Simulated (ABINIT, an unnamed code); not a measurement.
# CsCdF3 (Pm-3m): G0W0 with ABINIT, start to end, part 3 of 3

Aim: the G0W0 gap of CsCdF3 (Pm-3m) on LDA, step by step.

ABINIT 10.8.3; LDA and many-body steps on it, plane waves. Known limits of the many-body steps: not at the basis limit; d shell near the gap, gap tends to lie low; no spin-orbit coupling; coarse k mesh.

So far. Step 4 (Empty states on the mesh, 2×2×2 mesh, 75 bands): On this mesh the gap is 3.083 eV. Step 5 (Screening, 2×2×2 mesh, 69 bands, screening to 98 eV): Local fields lower ε∞ by 7 %. On a Γ-centred mesh this coarse the value itself is usually too large, while a short band sum pulls it down.

## Step 6: Self-energy, 2×2×2 mesh, 69 bands, screening to 98 eV

The self-energy is evaluated for the states that the input lists, and the levels follow from it, in one-shot runs by the linearised quasiparticle equation.

This step: G0W0 on LDA, plane waves, norm-conserving pseudopotentials.

run.abi

```
acell 3*1.0 Angstrom
rprim 
  4.486810680000 0.000000000000 0.000000000000
  0.000000000000 4.486810680000 0.000000000000
  0.000000000000 0.000000000000 4.486810680000
ntypat 3
znucl 55 48 9
natom 5
typat 1 2 3 3 3
xred 
  0.000000000000 0.000000000000 0.000000000000
  0.500000000000 0.500000000000 0.500000000000
  0.000000000000 0.500000000000 0.500000000000
  0.500000000000 0.000000000000 0.500000000000
  0.500000000000 0.500000000000 0.000000000000
pp_dirpath "pseudos"
pseudos "Cs.upf, Cd.upf, F.upf"
ecut 47
ngkpt 2 2 2
nshiftk 1
shiftk 0 0 0
kptopt 1
chksymbreak 0
istwfk *1
occopt 1
irdwfk 1
optdriver 4
nband 69
gwcalctyp 0
ecutsigx 47
symsigma 1
nkptgw 2
kptgw 
  0.5000000000 0.5000000000 0.5000000000
  0.0000000000 0.0000000000 0.0000000000
bdgw 
  24 28
  23 28
ecuteps 3.6
irdscr 1
ppmodel 1
indata_prefix "in"
outdata_prefix "out"
tmpdata_prefix "tmp"
```

Launch:

```sh
$ OMP_NUM_THREADS=1 mpirun -n 4 abinit run.abi > log
```

Numbers of over 12 decimals in the logs are rounded to 6 here.

The log of the run:

```text
.Version 10.8.3 of ABINIT. v10.8.2 released Aug 2026.

 Symmetries : space group Pm -3 m (#221); Bravais cP (primitive cubic)
[... echo of the input left out ...]
== DATASET  1 ==================================================================
-   mpi_nproc: 4, omp_nthreads: 1 (-1 if OMP is not activated)

--- !DatasetInfo
iteration_state: {dtset: 1, }
dimensions: {natom: 5, nkpt: 4, mband: 69, nsppol: 1, nspinor: 1, nspden: 1, mpw: 9448, }
cutoff_energies: {ecut:  47.0, pawecutdg:  -1.0, }
electrons: {nelect:   5.00000000E+01, charge:   0.00000000E+00, occopt:   1.00000000E+00, tsmear:   1.00000000E-02, }

 SIGMA: Calculation of the GW corrections

 Based on a program developped by R.W. Godby, V. Olevano, G. Onida, and L. Reining.
 Incorporated in ABINIT by V. Olevano, G.-M. Rignanese, and M. Torrent.
.Using double precision arithmetic ; gwpc =  8

[... cell and pseudopotentials left out ...]
--------------------------------------------------------------------------------

 ==== K-mesh for the wavefunctions ====
 Number of points in the irreducible wedge :     4
[... list of points left out ...]
 Together with 48 symmetry operations and time-reversal symmetry
 yields     8 points in the full Brillouin Zone.

 ==== Q-mesh for screening function ====
 Number of points in the irreducible wedge :     4
[... list of points left out ...]
 Together with 48 symmetry operations and time-reversal symmetry
 yields     8 points in the full Brillouin Zone.

 vcoul_init : cutoff-mode = AUXILIARY_FUNCTION
 q-points for optical limit:   1
     1)      0.000010    0.000020    0.000030
 setmesh: FFT mesh size selected  =    54x   54x   54
          total number of points  =       157464

 Number of electrons calculated from density =   50.0000; Expected =   50.0000
 average of density, n =  0.082028
 r_s =    1.4277
 omega_plasma =   27.6271 [eV]

 === KS Band Gaps ===
  >>>> For spin  1
   Minimum direct gap =   4.1725 [eV], located at k-point      :   0.0000  0.0000  0.0000
   Fundamental gap    =   3.0826 [eV], Top of valence bands at :   0.5000  0.5000  0.5000
                                       Bottom of conduction at :   0.0000  0.0000  0.0000
 SIGMA fundamental parameters:
 PLASMON POLE MODEL  1
 number of plane-waves for SigmaX                 9435
 number of plane-waves for SigmaC and W            203
 number of plane-waves for wavefunctions          9435
 number of bands                                    69
 number of independent spin polarizations            1
 number of spinorial components                      1
 number of k-points in IBZ                           4
 number of q-points in IBZ                           4
 number of symmetry operations                      48
 number of k-points in BZ                            8
 number of q-points in BZ                            8
 number of frequencies for dSigma/dE                 9
 frequency step for dSigma/dE [eV]                0.25
 number of omega for Sigma on real axis              0
 max omega for Sigma on real axis  [eV]           0.00
 zcut for avoiding poles [eV]                     0.10

 EPSILON^-1 parameters (SCR file):
 dimension of the eps^-1 matrix on file            203
 dimension of the eps^-1 matrix used               203
 number of plane-waves for wavefunctions          9435
 number of bands                                    69
 number of q-points in IBZ                           4
 number of frequencies                               2
 number of real frequencies                          1
 number of imag frequencies                          1

 matrix elements of self-energy operator (all in [eV])

 Perturbative Calculation

--- !SelfEnergy_ee
iteration_state: {dtset: 1, }
kpoint     : [   0.500,    0.500,    0.500, ]
spin       : 1
KS_gap     :    7.032
QP_gap     :   10.244
Delta_QP_KS:    3.212
data: !SigmaeeData |
     Band     E0 <VxcDFT>   SigX SigC(E0)      Z dSigC/dE  Sig(E)    E-E0       E
       24   1.776 -25.210 -31.721   5.035   0.800  -0.250 -26.391  -1.181   0.595
       25   1.776 -25.210 -31.721   5.035   0.800  -0.250 -26.391  -1.181   0.595
       26   8.808 -10.170  -5.012  -2.828   0.872  -0.147  -8.139   2.031  10.839
       27   8.808 -10.170  -5.012  -2.828   0.872  -0.147  -8.139   2.031  10.839
       28   8.808 -10.170  -5.012  -2.828   0.872  -0.147  -8.139   2.031  10.839

--- !SelfEnergy_ee
iteration_state: {dtset: 1, }
kpoint     : [   0.000,    0.000,    0.000, ]
spin       : 1
KS_gap     :    4.172
QP_gap     :    7.812
Delta_QP_KS:    3.640
data: !SigmaeeData |
     Band     E0 <VxcDFT>   SigX SigC(E0)      Z dSigC/dE  Sig(E)    E-E0       E
       23   0.686 -21.440 -28.669   5.520   0.783  -0.277 -22.778  -1.338  -0.653
       24   0.686 -21.440 -28.669   5.520   0.783  -0.277 -22.778  -1.338  -0.653
       25   0.686 -21.440 -28.669   5.520   0.783  -0.277 -22.778  -1.338  -0.653
       26   4.858 -12.789  -7.394  -2.739   0.866  -0.154 -10.488   2.301   7.160
       27   9.186  -8.532  -3.718  -2.772   0.878  -0.139  -6.738   1.793  10.979
       28   9.186  -8.532  -3.718  -2.772   0.878  -0.139  -6.738   1.793  10.979

== END DATASET(S) ==============================================================
================================================================================

 -outvars: echo values of variables after computation  --------
           etotal      0.0000000000E+00
            nband          69
             nkpt           4
          spgroup         221
 [... the other variables as echoed above ...]

 Calculation completed.
```

Hardware: 4 MPI ranks of Arm Neoverse V2, shared host.

Numbers from this step:

```yaml
g0w0_gap_on_the_points_computed: 6.565 eV
starting_gap_on_the_mesh: 3.083 eV
k_of_the_valence_top: 0.5, 0.5, 0.5
k_of_the_conduction_bottom: 0, 0, 0
z_at_the_valence_top: 0.8
z_at_the_conduction_bottom: 0.866
least_direct_g0w0_gap_on_the_computed_points: 7.813 eV
```

The gap on the mesh goes from 3.08 eV to 6.57 eV, a correction of +3.48 eV.

Limits: finite bands, cutoff and mesh; d shell near the gap, gap tends to lie low; no spin-orbit coupling; coarse k mesh. v1 is the top filled band, c1 the lowest empty one. The levels before and after the correction (eV, zero at the valence-band top of each column):

|  | conduction bottom | valence top |
| --- | --- | --- |
| Kohn-Sham | 3.08 | 0.00 |
| G0W0 | 6.57 | 0.00 |

|  | level | energy (eV) |
| --- | --- | --- |
| Kohn-Sham | (0.5 0.5 0.5) v2-v1 | 0.000 |
| Kohn-Sham | (0.5 0.5 0.5) c1-c3 | 7.032 |
| Kohn-Sham | Γ v3-v1 | -1.090 |
| Kohn-Sham | Γ c1 | 3.083 |
| Kohn-Sham | Γ c2-c3 | 7.410 |
| G0W0 | (0.5 0.5 0.5) v2-v1 | 0.000 |
| G0W0 | (0.5 0.5 0.5) c1-c3 | 10.244 |
| G0W0 | Γ v3-v1 | -1.248 |
| G0W0 | Γ c1 | 6.565 |
| G0W0 | Γ c2-c3 | 10.384 |

## Step 8: Outcome

```json
{
  "LDA gap": "3.08 eV, indirect",
  "G0W0 gap on the mesh": "6.57 eV",
  "GW settings": "2×2×2 mesh, 69 bands, screening to 98 eV, Godby-Needs plasmon pole",
  "known limits": "not at the basis limit; d shell near the gap, gap tends to lie low; no spin-orbit coupling; coarse k mesh"
}
```

What this shows: G0W0 moves the gap on the mesh from 3.08 eV to 6.57 eV (+3.48 eV), with Z of 0.80 and 0.87 at the edges. Local fields lower the RPA ε∞ on this mesh from 2.89 to 2.68; a Γ-centred mesh this coarse tends to raise both, most where the direct gap is narrow, while a short band sum lowers them. Only 2 of the mesh's irreducible points were corrected, so a valley elsewhere could overtake. The dearest step here is «bands along the symmetry lines». Bands and cutoff are finite, so the gap is not at the basis limit. The miss can reach some tenths of an eV and take either sign; the mesh is an error of its own. In the G0W0 run levels were corrected at 2 k points alone, so a gap called «on the mesh» is the least over those, and an edge elsewhere would be missed. The 2×2×2 mesh is coarse for this cell, which bears on the long-range parts of exchange and screening. This is the ideal cubic cell; many perovskites, halides above all, are cubic only on average, and local tilts or off-centring can widen the gap. A d shell, filled or nearly so, lies near the gap. One-shot GW converges very slowly in bands there, not always from below, and on a semilocal start the gap tends to come out low; starts rich in exact exchange can overshoot instead. The many-body steps are scalar-relativistic: spin-orbit coupling is not in them.

[Paths, hosts, dates, memory and timing lines, banners, echoed tables and standing remarks are left out of the program output.]

[Logs are printed without paths, hosts, clocks, repeated set-up lines and the standing remarks that a program may print on its own settings, such as how far it seeks lower states.]

[Runs of the session that timed out or met a known fault of the program may be left out.]

[Hosts, paths, dates, database ids (printed as entryN), source tags and the programs' standing remarks are cut or masked in the printed files.]

[G0W0 gaps are taken among the corrected bands and points alone; a level outside them can change the order at an edge.]

[Where the unnamed code stands beside ABINIT at settings called matched, ABINIT's density can come from a denser mesh and the files from another edition; pairs whose starting gaps differed by over 0.03 eV were left out, so agreement reads better than it is.]
